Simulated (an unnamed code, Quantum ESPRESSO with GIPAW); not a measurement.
# From a field gradient to a quadrupolar line: 17O in ZrO2

A plane-wave PAW calculation (PBEsol, the unnamed code) gives this electric field gradient, in 10²¹ V/m² and Cartesian axes, at one O site of ZrO2 (atom 3; bound to Zr3; site symmetry 2mm):

```
     -0.0460        0.0000        0.0000
      0.0000        0.5357        0.0000
      0.0000        0.0000       -0.4897
```

17O has spin 5/2, Q = -0.02558 barn and |γ|/2π = 5.7742 MHz/T. The cell is the I4_1/amd form of a database entry, atoms relaxed, static and at 0 K. 

**Task.** Find C_Q, η_Q and ν_Q, and the shift and width of the central transition under fast MAS at 11.7 T and 16.4 T.

1. The tensor is symmetric and traceless. Its eigenvalues, ordered by size, are V_xx = -0.0460, V_yy = -0.4897 and V_zz = 0.5357.

2. η_Q = (V_xx − V_yy)/V_zz = 0.828.

3. C_Q = eQV_zz/h. One unit of 10²¹ V/m² with one barn gives 24.18 MHz, so C_Q = 24.18 × −0.02558 × 0.5357 = -0.331 MHz. A spectrum shows its size, not its sign.

4. ν_Q = 3C_Q/[2I(2I−1)] = 0.050 MHz in size, and P_Q = |C_Q|√(1 + η²/3) = 0.367 MHz.

5. The resonances lie at ν0 = 67.56 and 94.70 MHz, so ν_Q/ν0 is 0.001 at most and second order holds. The centre of gravity moves by δ_Q = −(3/40)(P_Q/ν0)² F × 10⁶ ppm, with F = [I(I+1) − 3/4]/[I²(2I−1)²] = 0.08: -0.177 ppm at 11.7 T and -0.0903 ppm at 16.4 T.

6. Summing the second-order term over orientations gives a full width of 0.400 ppm (0.027 kHz) and 0.204 ppm (0.019 kHz). In ppm both fall as 1/B²: (11.7/16.4)² = 0.509. The spinning rate must pass the static width for this shape to show cleanly.

Cost of the run (unnamed code, SCF and fields at the nuclei, PBEsol, ZrO2, 6 atoms, k-mesh 6×6×6, cutoff 420 eV): 2.5 s of wall time on 4 threads of Arm Neoverse V1, shared host.

[Banner, clock, file and message-heading lines were taken out of the pw.x and gipaw.x logs.]

[Logs are printed without paths, hosts, clocks, repeated set-up lines and the standing remarks that a program may print on its own settings, such as how far it seeks lower states.]

[Hosts, paths, dates, database ids (printed as entryN), source tags and the programs' standing remarks are cut or masked in the printed files.]

[This study's Quantum ESPRESSO runs used a patched development version (8.0dev).]
